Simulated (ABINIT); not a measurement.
# Rhodium (Fm-3m): phonons and their coupling to the electrons, part 3 of 5

Wanted: the coupling constant λ of Rhodium (Fm-3m) at ambient pressure.

ABINIT 10.8.3; DFT PBEsol, scalar-relativistic, plane waves, PseudoDojo norm-conserving pseudopotentials.

So far. Step 3 (Relaxation): The volume changes by -1.0 % in this run and stands -1.0 % from the first cell. Step 4 (Self-consistent run for the response): The cell stands at -1.2 GPa: the relaxation ran with a smoothed and higher cutoff, and the difference is a stress of the finite basis. The relaxed cell has a = 3.783 Å (conventional setting).

The database entry behind the starting cell differs from later determinations by our own check (an axis about 0.2 % short against later determinations), so it need not match the best structure at ambient conditions.

## 7. Interpolated phonon bands

anaddb transforms the dynamical matrices to force constants and back along the path; points of the mesh come back as solved, but for the sum rule and, in polar crystals, the LO-TO term at Γ; the rest is interpolation.

File anaddb.abi:

```
ddb_filepath "all_DDB"
output_file "anaddb.abo"
outdata_prefix "anaddb"
ifcflag 1
ngqpt 4 4 4
nqshft 1
q1shft 0.0 0.0 0.0
asr 1
chneut 0
dipdip 0
dipquad 0
quadquad 0
enunit 0
eivec 0
nph1l 62
qph1l 
    0.0 0.0 0.0 1.0
    0.05 0.0 0.05 1.0
    0.1 0.0 0.1 1.0
    0.15 0.0 0.15 1.0
    0.2 0.0 0.2 1.0
    0.25 0.0 0.25 1.0
    0.3 0.0 0.3 1.0
    0.35 0.0 0.35 1.0
    0.4 0.0 0.4 1.0
    0.45 0.0 0.45 1.0
    0.5 0.0 0.5 1.0
    0.5125 0.025 0.5125 1.0
    0.525 0.05 0.525 1.0
    0.5375 0.075 0.5375 1.0
    0.55 0.1 0.55 1.0
    0.5625 0.125 0.5625 1.0
    0.575 0.15 0.575 1.0
    0.5875 0.175 0.5875 1.0
    0.6 0.2 0.6 1.0
    0.6125 0.225 0.6125 1.0
    0.625 0.25 0.625 1.0
    0.375 0.375 0.75 1.0
    0.3375 0.3375 0.675 1.0
    0.3 0.3 0.6 1.0
    0.2625 0.2625 0.525 1.0
    0.225 0.225 0.45 1.0
    0.1875 0.1875 0.375 1.0
    0.15 0.15 0.3 1.0
    0.1125 0.1125 0.225 1.0
    0.075 0.075 0.15 1.0
    0.0375 0.0375 0.075 1.0
    0.0 0.0 0.0 1.0
    0.05 0.05 0.05 1.0
    0.1 0.1 0.1 1.0
    0.15 0.15 0.15 1.0
    0.2 0.2 0.2 1.0
    0.25 0.25 0.25 1.0
    0.3 0.3 0.3 1.0
    0.35 0.35 0.35 1.0
    0.4 0.4 0.4 1.0
    0.45 0.45 0.45 1.0
    0.5 0.5 0.5 1.0
    0.5 0.475 0.525 1.0
    0.5 0.45 0.55 1.0
    0.5 0.425 0.575 1.0
    0.5 0.4 0.6 1.0
    0.5 0.375 0.625 1.0
    0.5 0.35 0.65 1.0
    0.5 0.325 0.675 1.0
    0.5 0.3 0.7 1.0
    0.5 0.275 0.725 1.0
    0.5 0.25 0.75 1.0
    0.5 0.225 0.725 1.0
    0.5 0.2 0.7 1.0
    0.5 0.175 0.675 1.0
    0.5 0.15 0.65 1.0
    0.5 0.125 0.625 1.0
    0.5 0.1 0.6 1.0
    0.5 0.075 0.575 1.0
    0.5 0.05 0.55 1.0
    0.5 0.025 0.525 1.0
    0.5 0.0 0.5 1.0
```

File mrgddb.in:

```
all_DDB
merged
8
dfpt_gammao_DDB
dfpt_qo_DS1_DDB
dfpt_qo_DS2_DDB
dfpt_qo_DS3_DDB
dfpt_qo_DS4_DDB
dfpt_qo_DS5_DDB
dfpt_qo_DS6_DDB
dfpt_qo_DS7_DDB
```

Command:

```sh
mrgddb < mrgddb.in > mrgddb.log
OMP_NUM_THREADS=1 anaddb anaddb.abi > anaddb.log
```

Numbers of over 12 decimals in the logs are rounded to 6 here.

anaddb.abo, the main output file:

```text
[banners, grids, parts of the stress and lines that vanish by symmetry left out]
-outvars_anaddb: echo values of input variables ----------------------

 Flags :
[...]
Phonon wavevector (reduced coordinates) :  0.00000  0.00000  0.00000
 Phonon energies in Hartree :
[...]
Phonon frequencies in cm-1    :
-  0.000000E+00  0.000000E+00  0.000000E+00
[...]
Phonon wavevector (reduced coordinates) :  0.05000  0.00000  0.05000
 Phonon energies in Hartree :
[...]
Phonon frequencies in cm-1    :
-  3.078669E+01  3.078669E+01  5.399196E+01
[...]
Phonon wavevector (reduced coordinates) :  0.10000  0.00000  0.10000
 Phonon energies in Hartree :
[...]
Phonon frequencies in cm-1    :
-  6.108199E+01  6.108199E+01  1.048729E+02
[...]
Phonon wavevector (reduced coordinates) :  0.15000  0.00000  0.15000
 Phonon energies in Hartree :
[...]
Phonon frequencies in cm-1    :
-  9.006922E+01  9.006922E+01  1.497395E+02
[...]
Phonon wavevector (reduced coordinates) :  0.20000  0.00000  0.20000
 Phonon energies in Hartree :
[...]
Phonon frequencies in cm-1    :
-  1.166136E+02  1.166136E+02  1.862212E+02
  Phonon wavevector (reduced coordinates) :  0.25000  0.00000  0.25000
 Phonon energies in Hartree :
[...]
Phonon frequencies in cm-1    :
-  1.396016E+02  1.396016E+02  2.129127E+02
  Phonon wavevector (reduced coordinates) :  0.30000  0.00000  0.30000
 Phonon energies in Hartree :
[...]
Phonon frequencies in cm-1    :
-  1.583199E+02  1.583199E+02  2.297599E+02
  Phonon wavevector (reduced coordinates) :  0.35000  0.00000  0.35000
 Phonon energies in Hartree :
[...]
Phonon frequencies in cm-1    :
-  1.725815E+02  1.725815E+02  2.381866E+02
  Phonon wavevector (reduced coordinates) :  0.40000  0.00000  0.40000
 Phonon energies in Hartree :
[...]
Phonon frequencies in cm-1    :
-  1.825488E+02  1.825488E+02  2.408053E+02
  Phonon wavevector (reduced coordinates) :  0.45000  0.00000  0.45000
 Phonon energies in Hartree :
[...]
Phonon frequencies in cm-1    :
-  1.884472E+02  1.884472E+02  2.406851E+02
  Phonon wavevector (reduced coordinates) :  0.50000  0.00000  0.50000
 Phonon energies in Hartree :
[...]
Phonon frequencies in cm-1    :
-  1.904028E+02  1.904028E+02  2.403230E+02
  Phonon wavevector (reduced coordinates) :  0.51250  0.02500  0.51250
 Phonon energies in Hartree :
[...]
Phonon frequencies in cm-1    :
-  1.902705E+02  1.905946E+02  2.400959E+02
  Phonon wavevector (reduced coordinates) :  0.52500  0.05000  0.52500
 Phonon energies in Hartree :
[...]
Phonon frequencies in cm-1    :
-  1.898754E+02  1.911673E+02  2.394187E+02
  Phonon wavevector (reduced coordinates) :  0.53750  0.07500  0.53750
 Phonon energies in Hartree :
[...]
Phonon frequencies in cm-1    :
-  1.892223E+02  1.921126E+02  2.383027E+02
[...]
Phonon wavevector (reduced coordinates) :  0.50000  0.17500  0.67500
 Phonon energies in Hartree :
[...]
Phonon frequencies in cm-1    :
-  1.908110E+02  1.988730E+02  2.220644E+02
  Phonon wavevector (reduced coordinates) :  0.50000  0.15000  0.65000
 Phonon energies in Hartree :
[...]
Phonon frequencies in cm-1    :
-  1.906658E+02  1.963049E+02  2.262181E+02
  Phonon wavevector (reduced coordinates) :  0.50000  0.12500  0.62500
 Phonon energies in Hartree :
[...]
Phonon frequencies in cm-1    :
-  1.905413E+02  1.942585E+02  2.300891E+02
  Phonon wavevector (reduced coordinates) :  0.50000  0.10000  0.60000
 Phonon energies in Hartree :
[...]
Phonon frequencies in cm-1    :
-  1.904554E+02  1.927148E+02  2.335269E+02
  Phonon wavevector (reduced coordinates) :  0.50000  0.07500  0.57500
 Phonon energies in Hartree :
[...]
Phonon frequencies in cm-1    :
-  1.904109E+02  1.916238E+02  2.363859E+02
  Phonon wavevector (reduced coordinates) :  0.50000  0.05000  0.55000
 Phonon energies in Hartree :
[...]
Phonon frequencies in cm-1    :
-  1.903980E+02  1.909172E+02  2.385352E+02
  Phonon wavevector (reduced coordinates) :  0.50000  0.02500  0.52500
 Phonon energies in Hartree :
[...]
Phonon frequencies in cm-1    :
-  1.904002E+02  1.905268E+02  2.398702E+02
  Phonon wavevector (reduced coordinates) :  0.50000  0.00000  0.50000
 Phonon energies in Hartree :
[...]
Phonon frequencies in cm-1    :
-  1.904028E+02  1.904028E+02  2.403230E+02
-
```

The job ended after 0.52 s (1 thread of Arm Neoverse V1, shared host).

This step gave:

```
lowest frequency on the path : 0 cm⁻¹
```

Anaddb. The phonon branches at the labelled points (cm⁻¹):

| point | branch 1 | branch 2 | branch 3 |
| --- | --- | --- | --- |
| Γ | 0 | 0 | 0 |
| halfway | 140 | 140 | 213 |
| X | 190 | 190 | 240 |
| halfway | 187 | 195 | 235 |
| U | 178 | 207 | 220 |
| jump to K | 178 | 207 | 220 |
| halfway | 118 | 144 | 219 |
| Γ | 0 | 0 | 0 |
| halfway | 102 | 102 | 204 |
| L | 143 | 143 | 249 |
| halfway | 163 | 183 | 233 |
| W | 191 | 209 | 209 |
| halfway | 190 | 194 | 230 |
| X | 190 | 190 | 240 |

The phonon branches as a text plot (rows in cm⁻¹):

```
    244 |         *****                        ******           *
    234 |       **     **    ***              *      **       **
    223 |                ** *   *            *         **   **
    213 |      *           *                             ***
    203 |               ***                 *           *  **
    192 |           ****    *    *                     * ********
    182 |    **   **    ***  **                       * *
    171 |        *         *               *         * *
    161 |       *           *  *  **                ***
    151 |   *                **                   ***
    140 |      *                *         *    ****
    130 |                      *              *
    119 |    **                 **  *        *
    109 |  *
     99 |                        ***     *  *
     88 |   *                              *
     78 |                         **
     68 |                           *     *
     57 | **                         *
     47 |                           *   **
     36 |                            *
     26 | *                          *  *
     16 |
      5 |*                            **
         Γ           X  U|K            Γ         L        W     X
```

All branches are real along the path.

## 8. Density of states

Sums over the zone need many more wavevectors than were solved, so the interpolation is sampled on a dense mesh.

File anaddb.abi:

```
ddb_filepath "all_DDB"
output_file "anaddb.abo"
outdata_prefix "anaddb"
ifcflag 1
ngqpt 4 4 4
nqshft 1
q1shft 0.0 0.0 0.0
asr 1
chneut 0
dipdip 0
dipquad 0
quadquad 0
prtdos 2
ng2qpt 21 21 21
dosdeltae 4.5563e-06
ntemper 11
temperinc 100.0
tempermin 0.0
```

Command:

```sh
OMP_NUM_THREADS=1 anaddb anaddb.abi > anaddb.log
```

anaddb.abo, the main output file:

```text
[banners, grids, parts of the stress and lines that vanish by symmetry left out]
-outvars_anaddb: echo values of input variables ----------------------

 Flags :
     ifcflag         1
 Miscellaneous information :
         asr         1
      chneut         0
 Interatomic Force Constants Inputs :
      dipdip         0
     dipquad         0
    quadquad         0
      ifcana         0
      ifcout         0
 Description of grid 1 :
        brav         1
       ngqpt         4         4         4
      nqshft         1
      q1shft
                     0.00000000E+00  0.00000000E+00  0.00000000E+00
 Phonon DOS information :
   dosdeltae  4.55630000E-06
    dossmear  4.55633525E-06
 Description of grid 2 (Fourier interp. or BZ sampling):
      ng2qpt        21        21        21
      ngrids         4
      q2shft         0.00000000E+00  0.00000000E+00  0.00000000E+00

================================================================================

 read the DDB information and perform some checks

  ==== Info on the Cryst% object ====
 Real(R)+Recip(G) space primitive vectors, cartesian coordinates (Bohr,Bohr^-1):
 R(1)=  0.0000000  3.5746566  3.5746566  G(1)= -0.1398736  0.1398736  0.1398736
 R(2)=  3.5746566  0.0000000  3.5746566  G(2)=  0.1398736 -0.1398736  0.1398736
 R(3)=  3.5746566  3.5746566  0.0000000  G(3)=  0.1398736  0.1398736 -0.1398736
 Unit cell volume ucvol=  9.1355139E+01 bohr^3
 Angles (23,13,12)=  6.00000000E+01  6.00000000E+01  6.00000000E+01 degrees
 Time-reversal symmetry is present
 Reduced atomic positions [iatom, xred, symbol]:
    1)    0.0000000  0.0000000  0.0000000  Rh

 DDB file with 8 blocks has been read.

================================================================================

 Calculation of the interatomic forces

       Homogeneous q point set in the B.Z.
 Grid q points  :       64
  1)   0.00000000E+00  0.00000000E+00  0.00000000E+00
  2)   2.50000000E-01  0.00000000E+00  0.00000000E+00
  3)   5.00000000E-01  0.00000000E+00  0.00000000E+00
  4)  -2.50000000E-01  0.00000000E+00  0.00000000E+00
  5)   0.00000000E+00  2.50000000E-01  0.00000000E+00
  6)   2.50000000E-01  2.50000000E-01  0.00000000E+00
  7)   5.00000000E-01  2.50000000E-01  0.00000000E+00
  8)  -2.50000000E-01  2.50000000E-01  0.00000000E+00
  9)   0.00000000E+00  5.00000000E-01  0.00000000E+00
 10)   2.50000000E-01  5.00000000E-01  0.00000000E+00
 11)   5.00000000E-01  5.00000000E-01  0.00000000E+00
 12)  -2.50000000E-01  5.00000000E-01  0.00000000E+00
 13)   0.00000000E+00 -2.50000000E-01  0.00000000E+00
 14)   2.50000000E-01 -2.50000000E-01  0.00000000E+00
[...]
58)   2.50000000E-01  5.00000000E-01 -2.50000000E-01
 59)   5.00000000E-01  5.00000000E-01 -2.50000000E-01
 60)  -2.50000000E-01  5.00000000E-01 -2.50000000E-01
 61)   0.00000000E+00 -2.50000000E-01 -2.50000000E-01
 62)   2.50000000E-01 -2.50000000E-01 -2.50000000E-01
 63)   5.00000000E-01 -2.50000000E-01 -2.50000000E-01
 64)  -2.50000000E-01 -2.50000000E-01 -2.50000000E-01

 The interatomic forces have been obtained

================================================================================

 Calculation of phonon density of states

 Average speed of sound partial sums:     0.1783429861E-02 (at units)
-                                   =           3.9016 [km/s]

 Debye frequency from partial sums:     0.1543459970E-02 (Ha)
-                                 =     0.1015547875E+02 (THz)
-Debye temperature from partial sums:     0.4873861104E+03 (K)

 Average speed of sound:     0.1914902382E-02 (at units)
-                      =           4.1892 [km/s]

 Debye frequency from DOS:     0.1657242170E-02 (Ha)
-                        =     0.1090412966E+02 (THz)
-Debye temperature from DOS:     0.5233156874E+03 (K)

-
```

It took 0.71 s on 1 thread.

Read from the output:

| Property | Result |
| --- | --- |
| share of modes beyond 3i cm⁻¹ on the dense interpolated mesh | 0 |
| zero-point energy per atom | 33.6 meV |
| heat capacity at 300 K | 23.37 J/(mol atoms K) |
| vibrational entropy at 300 K | 30.14 J/(mol atoms K) |

The phonon density of states has structure finer than the step of the table below, so its rows give means over 10 cm⁻¹, whole bins alone (the curve runs from -30 to 278 cm⁻¹). Peaks (cm⁻¹: height): 188.0: 0.0320, 234.0: 0.0573.

Tetrahedra. Phonon density of states against wavenumber; means over each step:

| wavenumber (cm⁻¹) | phonon density of states (1/cm⁻¹/cell) |
| --- | --- |
| 0 | 0 |
| 10 | 1.3e-5 |
| 20 | 6.3e-5 |
| 30 | 2.4e-4 |
| 40 | 4.4e-4 |
| 50 | 7.8e-4 |
| 60 | 0.00114 |
| 70 | 0.00167 |
| 80 | 0.00230 |
| 90 | 0.00312 |
| 100 | 0.00421 |
| 110 | 0.00561 |
| 120 | 0.00761 |
| 130 | 0.0106 |
| 140 | 0.0164 |
| 150 | 0.0236 |
| 160 | 0.0259 |
| 170 | 0.0281 |
| 180 | 0.0302 |
| 190 | 0.0264 |
| 200 | 0.0175 |
| 210 | 0.00748 |
| 220 | 0.0173 |
| 230 | 0.0432 |
| 240 | 0.0237 |
| 250 | 0.00223 |
| 260 | 0 |

Harmonic thermodynamic functions per atom, summed over the density of states scaled to three modes an atom; melting is ignored. Thermodynamic functions:

| T (K) | F_vib (meV/atom) | S (J/mol-atom/K) | C_V (J/mol-atom/K) |
| --- | --- | --- | --- |
| 0 | 33.6 | 0 | 0 |
| 50 | 33.42 | 1.5 | 4.647 |
| 100 | 31.05 | 8.089 | 14.65 |
| 200 | 15.62 | 20.98 | 21.6 |
| 300 | -11.13 | 30.14 | 23.37 |
| 400 | -46.06 | 36.97 | 24.04 |
| 500 | -87.28 | 42.38 | 24.36 |
| 600 | -133.6 | 46.83 | 24.54 |
| 700 | -184.1 | 50.62 | 24.64 |
| 800 | -238.3 | 53.92 | 24.71 |
| 900 | -295.8 | 56.83 | 24.76 |
| 1000 | -356 | 59.44 | 24.8 |

At 300 K the heat capacity has reached 94 % of the Dulong-Petit value.

## 9. Levels on a dense mesh

The coupling is a sum over pairs of states at the Fermi level and needs a much denser mesh than the density does.

File nscf.abi:

```
# bands on a dense mesh
iscf -2
getden_filepath "gso_DEN"
tolwfr 1.0d-16
nbdbuf 2
prtwf 1

# basis, mesh and filling
ecut 40.0
ngkpt 24 24 24
nshiftk 1
shiftk 0.0 0.0 0.0
istwfk *1
occopt 7
tsmear 0.01
nband 15
nstep 100
diemac 1000000.0
prtebands 0
prtgsr 0

# cell and atoms
acell 3*1.0 Angstrom
rprim 
    0.0 1.891626812 1.891626812
    1.891626812 0.0 1.891626812
    1.891626812 1.891626812 0.0
ntypat 1
znucl 45
natom 1
typat 1
xred 
    0.0 0.0 0.0
pp_dirpath "./pseudo"
pseudos "Rh.upf"
```

Command:

```sh
OMP_NUM_THREADS=1 mpirun -n 4 abinit nscf.abi > nscf.log
```

nscf.abo, the main output file:

```text
[banners, grids, parts of the stress and lines that vanish by symmetry left out]
- input  file    -> nscf.abi
- output file    -> nscf.abo
- root for input  files -> nscfi
[...]
Symmetries : space group Fm -3 m (#225); Bravais cF (face-center cubic)
[...]
mpw =        1125          nfft =       27000          nkpt =         413
[...]
== DATASET  1 ==================================================================
[...]
cutoff_energies: {ecut:  40.0, pawecutdg:  -1.0, }
[...]
-outvars: echo values of variables after computation
            acell      1.8897261259E+00  1.8897261259E+00  1.8897261259E+00 Bohr
================================================================================
```

Wall time 40 s (4 MPI ranks).

(Continued in part 4 of 5.)

[Host names and launcher messages were left out of these logs when they were recorded.]

[Logs are printed without paths, hosts, clocks, repeated set-up lines and the standing remarks that a program may print on its own settings, such as how far it seeks lower states.]

[Hosts, paths, dates, database ids (printed as entryN), source tags and the programs' standing remarks are cut or masked in the printed files.]
